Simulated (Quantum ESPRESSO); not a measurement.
# Energy-loss spectra of AlAs at finite momentum, part 2 of 2

What would EELS show for AlAs at finite q?

Quantum ESPRESSO 7.5; DFT, PBE, plane waves with norm-conserving potentials (PseudoDojo 0.4.1), scalar-relativistic, Liouville-Lanczos linear response at finite momentum transfer.

So far, centre of weight of the strongest loss peak in the window (eV): step 4 (loss function, TDDFT) 15.8; step 5 (momentum 0.3 Å⁻¹) 16.1.

## 6. Loss at larger momentum

The input, eels.in:

```
&lr_input
  prefix = 'x'
  outdir = './tmp'
  restart = .false.
/
&lr_control
  calculator = 'lanczos'
  itermax = 400
  q1 = 0.28668
  q2 = 0.0
  q3 = 0.0
  approximation = 'TDDFT'
  pseudo_hermitian = .true.
/
```

The input, spectrum.in:

```
&lr_input
  prefix = 'x'
  outdir = './tmp'
  eels = .true.
  itermax0 = 400
  itermax = 20000
  extrapolation = 'osc'
  epsil = 0.03675
  units = 1
  start = 0.0
  end = 40
  increment = 0.08
/
```

On the command line:

```console
$ mpirun -n 4 turbo_eels.x -nk 4 -in eels.in
$ turbo_spectrum.x -in spectrum.in
```

Log:

```text
[banner, memory and clock lines left out]

     IMPORTANT: XC functional enforced from input :
     Exchange-correlation= PBE
                           (   1   4   3   4   0   0   0)
     Any further DFT definition will be discarded

     G-vector sticks info

     I. Timrov, N. Vast, R. Gebauer, and S. Baroni,
     Electron energy loss and inelastic x-ray scattering cross sections
     from time-dependent density-functional perturbation theory
     Phys. Rev. B 88, 064301 (2013); ibid. 91, 139901 (2015).

     I. Timrov, N. Vast, R. Gebauer, and S. Baroni,
[...]
Lanczos iteration:    399
     alpha(00000399)=  0.000000
     beta (00000399)= 35.980362
     gamma(00000399)= 35.980362
     z1=       1  0.000000000000000E+00  0.000000000000000E+00

     Lanczos iteration:    400
     alpha(00000400)=  0.000000
     beta (00000400)= 36.055826
     gamma(00000400)= 36.055826
     z1=       1 -0.413677397113019E-02 -0.574112121504069E-13
     End of Lanczos iterations

     Finished linear response calculation...

                                        0.00s GPU  (     200 calls)
                                        0.00s GPU  (   11400 calls)

     US routines

     EELS routines
                                        0.00s GPU  (     200 calls)
```

The job ended after 14 min (4 MPI ranks of Arm Neoverse V1, shared host; peak memory 0.33 GiB).

Numbers from this step:

* f-sum rule violated by: 61.94 %
* centre of weight of the strongest loss peak in the window: 16.44 eV

|q| = 0.45 Å⁻¹. The momentum lies along (1.00, 0.00, 0.00). The loss function −Im 1/ε(q,E), q = 0.45 Å⁻¹ by energy loss; read off at these points:

energy loss (eV), loss function −Im 1/ε(q,E), q = 0.45 Å⁻¹ and a bar:
```
      0.0       0.00 
      2.0       0.01 
      4.0       0.03 
      6.0       0.12 #
      8.0       0.19 ##
     10.0       0.38 ####
     12.0       0.84 ##########
     14.0       1.53 ##################
     16.0       2.40 ############################
     16.7       2.56 ##############################
     18.0       2.00 #######################
     20.0       0.94 ###########
     22.0       0.50 ######
     24.0       0.27 ###
     26.0       0.15 ##
     28.0       0.09 #
     30.0       0.05 #
     32.0       0.04 
     34.0       0.03 
     36.0       0.04 
     38.0       0.05 #
     40.0       0.06 #
```

The centre of weight of the strongest loss peak goes from 15.8 to 16.4 eV, at about the same cost.

## 7. Loss at larger momentum

eels.in, as its differences from that of step 6:

```diff
@@ -8,3 +8,3 @@
   itermax = 400
-  q1 = 0.28668
+  q1 = 0.38224
   q2 = 0.0
```

spectrum.in is that of step 6.

Log:

```text
[banner, memory and clock lines left out]

     IMPORTANT: XC functional enforced from input :
     Exchange-correlation= PBE
                           (   1   4   3   4   0   0   0)
     Any further DFT definition will be discarded

     G-vector sticks info

     I. Timrov, N. Vast, R. Gebauer, and S. Baroni,
     Electron energy loss and inelastic x-ray scattering cross sections
     from time-dependent density-functional perturbation theory
     Phys. Rev. B 88, 064301 (2013); ibid. 91, 139901 (2015).

     I. Timrov, N. Vast, R. Gebauer, and S. Baroni,
[...]
Lanczos iteration:    399
     alpha(00000399)=  0.000000
     beta (00000399)= 35.874019
     gamma(00000399)= 35.874019
     z1=       1  0.000000000000000E+00  0.000000000000000E+00

     Lanczos iteration:    400
     alpha(00000400)=  0.000000
     beta (00000400)= 36.063460
     gamma(00000400)= 36.063460
     z1=       1 -0.557702092092140E-02 -0.400761543362885E-13
     End of Lanczos iterations

     Finished linear response calculation...

                                        0.00s GPU  (     200 calls)
                                        0.00s GPU  (   11400 calls)

     US routines

     EELS routines
                                        0.00s GPU  (     200 calls)
```

Wall time 14 min (4 MPI ranks); peak memory 0.33 GiB; 56 min of CPU time.

This step gave:

```
f-sum rule violated by                                    : 62 %
centre of weight of the strongest loss peak in the window : 16.98 eV
```

|q| = 0.60 Å⁻¹. The momentum lies along (1.00, 0.00, 0.00). Loss function −Im 1/ε(q,E), q = 0.60 Å⁻¹ against energy loss; read off at these points:

energy loss (eV), loss function −Im 1/ε(q,E), q = 0.60 Å⁻¹ and a bar:
```
      0.0       0.00 
      1.0       0.00 
      2.0       0.01 
      3.0       0.01 
      4.0       0.03 
      5.0       0.05 #
      6.0       0.12 ##
      7.0       0.15 ##
      8.0       0.19 ###
      9.0       0.26 ###
     10.0       0.38 #####
     11.0       0.59 ########
     12.0       0.86 ###########
     13.0       1.12 ###############
     14.0       1.31 #################
     15.0       1.54 ####################
     16.0       1.90 #########################
     17.0       2.24 ##############################
     17.3       2.27 ##############################
     18.0       2.13 ############################
     19.0       1.61 #####################
     20.0       1.14 ###############
     21.0       0.82 ###########
     22.0       0.59 ########
     23.0       0.43 ######
     24.0       0.31 ####
     25.0       0.22 ###
     26.0       0.17 ##
     27.0       0.13 ##
     28.0       0.10 #
     29.0       0.08 #
     30.0       0.06 #
     31.0       0.05 #
     32.0       0.04 #
     33.0       0.04 #
     34.0       0.04 #
     35.0       0.04 #
     36.0       0.04 #
     37.0       0.05 #
     38.0       0.05 #
     39.0       0.06 #
     40.0       0.06 #
```

The centre of weight of the strongest loss peak goes from 15.8 to 17.0 eV, at about the same cost.

## 8. Loss at larger momentum

At finite momentum transfer the loss function −Im 1/ε shows plasmons and single-particle transitions.

eels.in, as its differences from that of step 7:

```diff
@@ -8,3 +8,3 @@
   itermax = 400
-  q1 = 0.38224
+  q1 = 0.4778
   q2 = 0.0
```

spectrum.in is that of step 7.

Log:

```text
[banner, memory and clock lines left out]

     IMPORTANT: XC functional enforced from input :
     Exchange-correlation= PBE
                           (   1   4   3   4   0   0   0)
     Any further DFT definition will be discarded

     G-vector sticks info

     I. Timrov, N. Vast, R. Gebauer, and S. Baroni,
     Electron energy loss and inelastic x-ray scattering cross sections
     from time-dependent density-functional perturbation theory
     Phys. Rev. B 88, 064301 (2013); ibid. 91, 139901 (2015).

     I. Timrov, N. Vast, R. Gebauer, and S. Baroni,
[...]
Lanczos iteration:    399
     alpha(00000399)=  0.000000
     beta (00000399)= 35.830910
     gamma(00000399)= 35.830910
     z1=       1  0.000000000000000E+00  0.000000000000000E+00

     Lanczos iteration:    400
     alpha(00000400)=  0.000000
     beta (00000400)= 36.068988
     gamma(00000400)= 36.068988
     z1=       1 -0.711223871946622E-02 -0.244685117978781E-13
     End of Lanczos iterations

     Finished linear response calculation...

                                        0.00s GPU  (     200 calls)
                                        0.00s GPU  (   11400 calls)

     US routines

     EELS routines
                                        0.00s GPU  (     200 calls)
```

It took 14 min on 4 MPI ranks; peak memory 0.33 GiB; 54 min of CPU time.

Read-outs, printed or worked out from the files:

* f-sum rule violated by: 62.12 %
* centre of weight of the strongest loss peak in the window: 17.60 eV

|q| = 0.75 Å⁻¹. The momentum lies along (1.00, 0.00, 0.00). Loss function −Im 1/ε(q,E), q = 0.75 Å⁻¹ against energy loss; read off at these points:

energy loss (eV), loss function −Im 1/ε(q,E), q = 0.75 Å⁻¹ and a bar:
```
        0       0.00 
        2       0.01 
        4       0.02 
        6       0.12 ##
        8       0.19 ###
       10       0.38 ######
       12       0.83 #############
       14       1.14 #################
       16       1.47 ######################
       18       2.00 ##############################
       20       1.38 #####################
       22       0.73 ###########
       24       0.37 ######
       26       0.19 ###
       28       0.12 ##
       30       0.07 #
       32       0.05 #
       34       0.04 #
       36       0.05 #
       38       0.06 #
       40       0.07 #
```

The centre of weight of the strongest loss peak goes from 15.8 to 17.6 eV, at about the same cost.

## 9. What came out

* centre of weight of the strongest loss peak in the window (loss function, TDDFT, q = 0.15 per Å): 15.8 eV
* centre of weight of the strongest loss peak in the window (loss at larger momentum, q = 0.30 per Å): 16.1 eV
* centre of weight of the strongest loss peak in the window (loss at larger momentum, q = 0.45 per Å): 16.4 eV
* centre of weight of the strongest loss peak in the window (loss at larger momentum, q = 0.60 per Å): 17.0 eV
* centre of weight of the strongest loss peak in the window (loss at larger momentum, q = 0.75 per Å): 17.6 eV

The centre of weight of the loss peak moves most in “loss at larger momentum” (+11 %), “loss at larger momentum” (+7 %) and “loss at larger momentum” (+4 %). At q = 0.15 Å⁻¹ the loss function has distinct maxima near 15.8 eV. Heights and fine structure depend on the k-mesh and the broadening typed, and on the length of the Lanczos chain. The window ends at 40 eV, and stronger loss can lie above it. Excitons are missing, and the PBE gap shifts the onset of loss.

[Machine, clock, banner and «Message from routine» lines are left out of the logs.]

[Logs are printed without paths, hosts, clocks, repeated set-up lines and the standing remarks that a program may print on its own settings, such as how far it seeks lower states.]

[Hosts, paths, dates, database ids (printed as entryN), source tags and the programs' standing remarks are cut or masked in the printed files.]
